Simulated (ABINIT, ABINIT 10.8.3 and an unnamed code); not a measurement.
# Do two plane-wave codes agree on SnO2 (Cassiterite)?

Aim: repeat a many-body step on SnO2 (Cassiterite) in a second program.

Program: ABINIT 10.8.3 and the unnamed code. Level of theory: PBE and many-body steps on it, plane waves. Results are calculated unless marked as measured.

Report form: the programs' logs are mostly left out.

**1. The starting structure**

The structure is tetragonal, space group P4_2/mnm (No. 136). Conventional cell: a = 4.738 Å, b = 4.738 Å, c = 3.187 Å, α = 90.00°, β = 90.00°, γ = 90.00°. Nearest to Sn lie 6 O at 2.05 to 2.06 Å. Nearest to O lie 3 Sn at 2.05 to 2.06 Å. Farther neighbours and most contacts between anions are not listed.

Structure file:

```cif
data_structure
_symmetry_space_group_name_H-M 'P 1'
_symmetry_Int_Tables_number 1
_cell_length_a 4.7380
_cell_length_b 4.7380
_cell_length_c 3.1865
_cell_angle_alpha 90.000
_cell_angle_beta 90.000
_cell_angle_gamma 90.000
_cell_volume 71.53
loop_
_atom_site_label
_atom_site_type_symbol
_atom_site_fract_x
_atom_site_fract_y
_atom_site_fract_z
_atom_site_occupancy
Sn1 Sn 0.00000 0.00000 0.00000 1
Sn2 Sn 0.50000 0.50000 0.50000 1
O3 O 0.30710 0.30710 0.00000 1
O4 O 0.19290 0.80710 0.50000 1
O5 O 0.69290 0.69290 0.00000 1
O6 O 0.80710 0.19290 0.50000 1
```

The cell and positions come from the Crystallography Open Database and are kept as given unless a step says otherwise.

**2. Empty states on the mesh, 4×4×4 mesh, 271 bands**

This step: ABINIT 10.8.3; DFT, PBE, plane waves, norm-conserving pseudopotentials.

The sums over transitions need many empty states on a uniform mesh; this step solves for them.

File run.abi:

```
acell 3*1.0 Angstrom
rprim 
  4.738000000000 0.000000000000 0.000000000000
  0.000000000000 4.738000000000 0.000000000000
  0.000000000000 0.000000000000 3.186500000000
ntypat 2
znucl 50 8
natom 6
typat 1 1 2 2 2 2
xred 
  0.000000000000 0.000000000000 0.000000000000
  0.500000000000 0.500000000000 0.500000000000
  0.307100000000 0.307100000000 0.000000000000
  0.192900000000 0.807100000000 0.500000000000
  0.692900000000 0.692900000000 0.000000000000
  0.807100000000 0.192900000000 0.500000000000
pp_dirpath "pseudos"
pseudos "Sn.upf, O.upf"
ecut 42
ngkpt 4 4 4
nshiftk 1
shiftk 0 0 0
kptopt 1
chksymbreak 0
iscf -2
irdden 1
istwfk *1
nband 271
nbdbuf 24
tolwfr 1e-09
nstep 60
prtvol 0
indata_prefix "in"
outdata_prefix "out"
tmpdata_prefix "tmp"
```

Launch:

```sh
$ OMP_NUM_THREADS=1 mpirun -n 8 abinit run.abi > log
```

This step gave:

```yaml
gap: 1.284 eV
k_of_the_valence_top: 0, 0, 0
k_of_the_conduction_bottom: 0, 0, 0
least_direct_gap: 1.284 eV
k_points_computed: 18
lowest_point_of_the_top_converged_band_above_the_valence_top: 109.8554 eV
```

On this mesh the gap is 1.284 eV.

The density comes from a self-consistent run that is not shown.

**3. Screening, 4×4×4 mesh, 121 bands, screening to 141.5 eV**

The RPA dielectric matrix is built and inverted for each q.

This step: RPA screening on PBE, plane waves, norm-conserving pseudopotentials.

run.abi: that of step 2 with these lines changed.

```diff
@@ -24,10 +24,11 @@
 chksymbreak 0
-iscf -2
-irdden 1
 istwfk *1
-nband 271
-nbdbuf 24
-tolwfr 1e-09
-nstep 60
-prtvol 0
+occopt 1
+irdwfk 1
+optdriver 3
+nband 121
+ecuteps 5.2
+inclvkb 2
+awtr 1
+symchi 1
 indata_prefix "in"
```

This step gave:

```yaml
eps_infinity_with_local_fields_on_this_mesh_along_the_program_s_q_direction: 4.592
the_same_without_local_fields: 4.809
plasma_frequency: 36.20 eV
plane_waves_in_the_screening_matrix: 275
```

Local fields lower ε∞ by 5 %. On a Γ-centred mesh this coarse the value itself is usually too large, while a short band sum pulls it down.

**4. ABINIT, norm-conserving, Godby-Needs plasmon pole**

The self-energy is evaluated for the states that the input lists, and the levels follow from it, in one-shot runs by the linearised quasiparticle equation.

This step: G0W0 on PBE, plane waves, norm-conserving pseudopotentials.

run.abi: that of step 3 with these lines changed.

```diff
@@ -27,8 +27,15 @@
 irdwfk 1
-optdriver 3
+optdriver 4
 nband 121
+gwcalctyp 0
+ecutsigx 42
+symsigma 1
+nkptgw 1
+kptgw 
+  0.0000000000 0.0000000000 0.0000000000
+bdgw 
+  32 36
 ecuteps 5.2
-inclvkb 2
-awtr 1
-symchi 1
+irdscr 1
+ppmodel 1
 indata_prefix "in"
```

Numbers from this step:

```yaml
g0w0_gap_on_the_points_computed: 2.725 eV
starting_gap_on_the_mesh: 1.284 eV
k_of_the_valence_top: 0, 0, 0
k_of_the_conduction_bottom: 0, 0, 0
z_at_the_valence_top: 0.793
z_at_the_conduction_bottom: 0.845
least_direct_g0w0_gap_on_the_computed_points: 2.725 eV
```

The gap on the mesh goes from 1.28 eV to 2.73 eV, a correction of +1.44 eV.

**5. Screening, 4×4×4 mesh, 121 bands, screening to 141.5 eV**

This step: RPA screening on PBE, plane waves, norm-conserving pseudopotentials.

run.abi: that of step 4 with these lines changed.

```diff
@@ -27,15 +27,14 @@
 irdwfk 1
-optdriver 4
+optdriver 3
 nband 121
-gwcalctyp 0
-ecutsigx 42
-symsigma 1
-nkptgw 1
-kptgw 
-  0.0000000000 0.0000000000 0.0000000000
-bdgw 
-  32 36
 ecuteps 5.2
-irdscr 1
-ppmodel 1
+inclvkb 2
+awtr 1
+symchi 1
+gwcalctyp 2
+nfreqre 16
+freqremax 40 eV
+nfreqim 8
+spmeth 1
+nomegasf 120
 indata_prefix "in"
```

This step gave:

| Quantity | Value |
| --- | --- |
| ε∞ with local fields, on this mesh, along the program's q direction | 4.710 |
| the same without local fields | 4.933 |
| plasma frequency | 36.20 eV |
| plane waves in the screening matrix | 275 |

**6. ABINIT, norm-conserving, contour deformation**

This step: G0W0 on PBE, plane waves, norm-conserving pseudopotentials.

run.abi: that of step 5 with these lines changed.

```diff
@@ -27,14 +27,15 @@
 irdwfk 1
-optdriver 3
+optdriver 4
 nband 121
+gwcalctyp 2
+ecutsigx 42
+symsigma 1
+nkptgw 1
+kptgw 
+  0.0000000000 0.0000000000 0.0000000000
+bdgw 
+  32 36
 ecuteps 5.2
-inclvkb 2
-awtr 1
-symchi 1
-gwcalctyp 2
-nfreqre 16
-freqremax 40 eV
-nfreqim 8
-spmeth 1
-nomegasf 120
+irdscr 1
+gwmem 01
 indata_prefix "in"
```

This step gave:

- G0W0 gap on the points computed: 2.677 eV
- starting gap on the mesh: 1.284 eV
- k of the valence top: 0, 0, 0
- k of the conduction bottom: 0, 0, 0
- Z at the valence top: 0.751
- Z at the conduction bottom: 0.824
- least direct G0W0 gap on the computed points: 2.677 eV

Against G0W0 in ABINIT (4×4×4 mesh, 121 bands, screening to 141.5 eV, Godby-Needs plasmon pole), the gap moves by −0.048 eV.

**7. The unnamed code, norm-conserving, Godby-Needs plasmon pole**

This step: unnamed code; G0W0 on PBE, plane waves, norm-conserving pseudopotentials.

Now the one-shot GW correction: screening in the RPA, then the self-energy of the levels asked for.

File input.yaml:

```yaml
crystal:
  lattice:
    - [4.738, 0.0, 0.0]
    - [0.0, 4.738, 0.0]
    - [0.0, 0.0, 3.1865]
  atoms:
    - { symbol: Sn, position: [0.0, 0.0, 0.0] }
    - { symbol: Sn, position: [0.5, 0.5, 0.5] }
    - { symbol: O, position: [0.3071, 0.3071, 0.0] }
    - { symbol: O, position: [0.1929, 0.8071, 0.5] }
    - { symbol: O, position: [0.6929, 0.6929, 0.0] }
    - { symbol: O, position: [0.8071, 0.1929, 0.5] }
kpoints:
  mp_grid: { grid: [4, 4, 4] }
hamiltonian:
  xc: pbe
  pseudopotentials: { kind: nc, accuracy: stringent }
scf:
  occupations: { method: fixed }
gw:
  n_empty_bands: 87
  ecut_chi: 141.5
  qp_bands: [v2, c2]
  qp_kpoints: [[0.0, 0.0, 0.0]]
  screening: { model: godby_needs }
  pair_densities: pseudo
  plasmon_pole_fit_frequency: 36.2043
basis:
  ecutwfc: 1142.88
```

Launch:

```sh
$ dft run input.yaml --threads 8 --pin off --max-ram 14745MiB --backend cpu --events-out ev --progress --plain --runs-dir out
```

Wall time 28 s (8 threads); peak memory 1.2 GiB; 3.5 min of CPU time.

Numbers from this step:

| Item | Value |
| --- | --- |
| G0W0 gap on the points computed | 2.745 eV |
| starting gap on the mesh | 1.283 eV |
| Z at the valence top | 0.7901 |
| Z at the conduction bottom | 0.8437 |
| k of the valence top | 0, 0, 0 |
| k of the conduction bottom | 0, 0, 0 |
| gap by the linearised equation | 2.749 eV |

Against G0W0 in ABINIT (4×4×4 mesh, 121 bands, screening to 141.5 eV, Godby-Needs plasmon pole), the gap moves by +0.020 eV.

**8. The unnamed code, PAW, contour deformation**

This step: G0W0 on PBE, plane waves, PAW.

input.yaml: that of step 7 with these lines changed.

```diff
@@ -16,3 +16,2 @@
   xc: pbe
-  pseudopotentials: { kind: nc, accuracy: stringent }
 scf:
@@ -24,6 +23,2 @@
   qp_kpoints: [[0.0, 0.0, 0.0]]
-  screening: { model: godby_needs }
-  pair_densities: pseudo
-  plasmon_pole_fit_frequency: 36.2043
-basis:
-  ecutwfc: 1142.88
+  screening: { model: contour_deformation }
```

Wall time 16 s (8 threads); peak memory 0.55 GiB; 1.9 min of CPU time.

This step gave:

```yaml
g0w0_gap_on_the_points_computed: 2.825 eV
starting_gap_on_the_mesh: 1.281 eV
z_at_the_valence_top: 0.7513
z_at_the_conduction_bottom: 0.8228
k_of_the_valence_top: 0, 0, 0
k_of_the_conduction_bottom: 0, 0, 0
gap_by_the_linearised_equation: 2.846 eV
```

Against G0W0 in ABINIT (4×4×4 mesh, 121 bands, screening to 141.5 eV, contour deformation), the gap moves by +0.148 eV.

**9. The unnamed code, norm-conserving, contour deformation**

This step: G0W0 on PBE, plane waves, norm-conserving pseudopotentials.

input.yaml: that of step 8 with these lines changed.

```diff
@@ -16,2 +16,3 @@
   xc: pbe
+  pseudopotentials: { kind: nc, accuracy: stringent }
 scf:
@@ -24 +25,4 @@
   screening: { model: contour_deformation }
+  pair_densities: pseudo
+basis:
+  ecutwfc: 1142.88
```

Run time: 37 s. Hardware: 8 threads; peak memory 1.2 GiB.

Numbers from this step:

| Quantity | Value |
| --- | --- |
| G0W0 gap on the points computed | 2.703 eV |
| starting gap on the mesh | 1.283 eV |
| k of the valence top | 0, 0, 0 |
| k of the conduction bottom | 0, 0, 0 |
| gap by the linearised equation | 2.718 eV |

Against G0W0 in ABINIT (4×4×4 mesh, 121 bands, screening to 141.5 eV, contour deformation), the gap moves by +0.026 eV.

**10. The runs together**

Times are wall times on the hardware named with each run, good to a factor of about two.

| run | mesh | bands | screening cutoff (eV) | DFT gap (eV) | gap on the mesh (eV) | direct (eV) | ε∞ used | time |
| --- | --- | --- | --- | --- | --- | --- | --- | --- |
| ABINIT, norm-conserving, Godby-Needs plasmon pole | 4×4×4 | 121 | 141.5 | 1.284 | 2.725 | 2.725 | 4.59 | - |
| ABINIT, norm-conserving, contour deformation | 4×4×4 | 121 | 141.5 | 1.284 | 2.677 | 2.677 | 4.71 | - |
| unnamed code, norm-conserving, Godby-Needs plasmon pole | 4×4×4 | 121 | 141.5 | 1.283 | 2.745 | - | 4.50 | 28 s |
| unnamed code, PAW, contour deformation | 4×4×4 | 113 | 141.5 | 1.281 | 2.825 | - | 4.54 | 16 s |
| unnamed code, norm-conserving, contour deformation | 4×4×4 | 121 | 141.5 | 1.283 | 2.703 | - | 4.50 | 37 s |

**11. Outcome**

* ABINIT, norm-conserving, Godby-Needs plasmon pole: 2.725 eV
* ABINIT, norm-conserving, contour deformation: 2.677 eV
* the unnamed code, norm-conserving, Godby-Needs plasmon pole: 2.745 eV
* the unnamed code, PAW, contour deformation: 2.825 eV
* the unnamed code, norm-conserving, contour deformation: 2.703 eV
* known limits: not at the basis limit; no spin-orbit coupling; coarse k mesh

What this shows: unnamed code, norm-conserving, Godby-Needs plasmon pole lies +0.020 eV from ABINIT, norm-conserving, Godby-Needs plasmon pole; the starts differ by −0.001 eV and the shifts by +0.021 eV. The unnamed code, PAW, contour deformation lies +0.148 eV from ABINIT, norm-conserving, contour deformation; the starts differ by −0.003 eV and the shifts by +0.151 eV. The unnamed code solves the quasiparticle equation for its root while ABINIT linearises it; linearised, the unnamed code gives 2.846 eV, +0.169 eV from ABINIT. The unnamed code, norm-conserving, contour deformation lies +0.026 eV from ABINIT, norm-conserving, contour deformation; the starts differ by −0.001 eV and the shifts by +0.027 eV. The unnamed code solves the quasiparticle equation for its root while ABINIT linearises it; linearised, the unnamed code gives 2.718 eV, +0.041 eV from ABINIT. Rows with PAW differ in potentials and in the treatment of core-valence exchange; only pairs with norm-conserving files and the same frequency model test the programs themselves. The unnamed code builds its density on the GW mesh itself and its time holds the whole chain; ABINIT read a density from a denser mesh. Bands and cutoff are finite, so the gap is not at the basis limit. The miss can reach some tenths of an eV and take either sign; the mesh is an error of its own. In the G0W0 runs levels were corrected at 1 k point alone, so a gap called «on the mesh» is the least over those, and an edge elsewhere would be missed. The 4×4×4 mesh is coarse for this cell (its supercell is 13 Å along the shortest edge). The RPA ε∞ on it, from the PBE start, is 4.41 and 4.68; such meshes misread the long-range screening, most where the gap is narrow. The many-body steps are scalar-relativistic: spin-orbit coupling is not in them.

[Paths, hosts, dates, memory and timing lines, banners, echoed tables and standing remarks are left out of the program output.]

[Logs are printed without paths, hosts, clocks, repeated set-up lines and the standing remarks that a program may print on its own settings, such as how far it seeks lower states.]

[Runs of the session that timed out or met a known fault of the program may be left out.]

[Hosts, paths, dates, database ids (printed as entryN), source tags and the programs' standing remarks are cut or masked in the printed files.]

[G0W0 gaps are taken among the corrected bands and points alone; a level outside them can change the order at an edge.]

[Where the unnamed code stands beside ABINIT at settings called matched, ABINIT's density can come from a denser mesh and the files from another edition; pairs whose starting gaps differed by over 0.03 eV were left out, so agreement reads better than it is.]
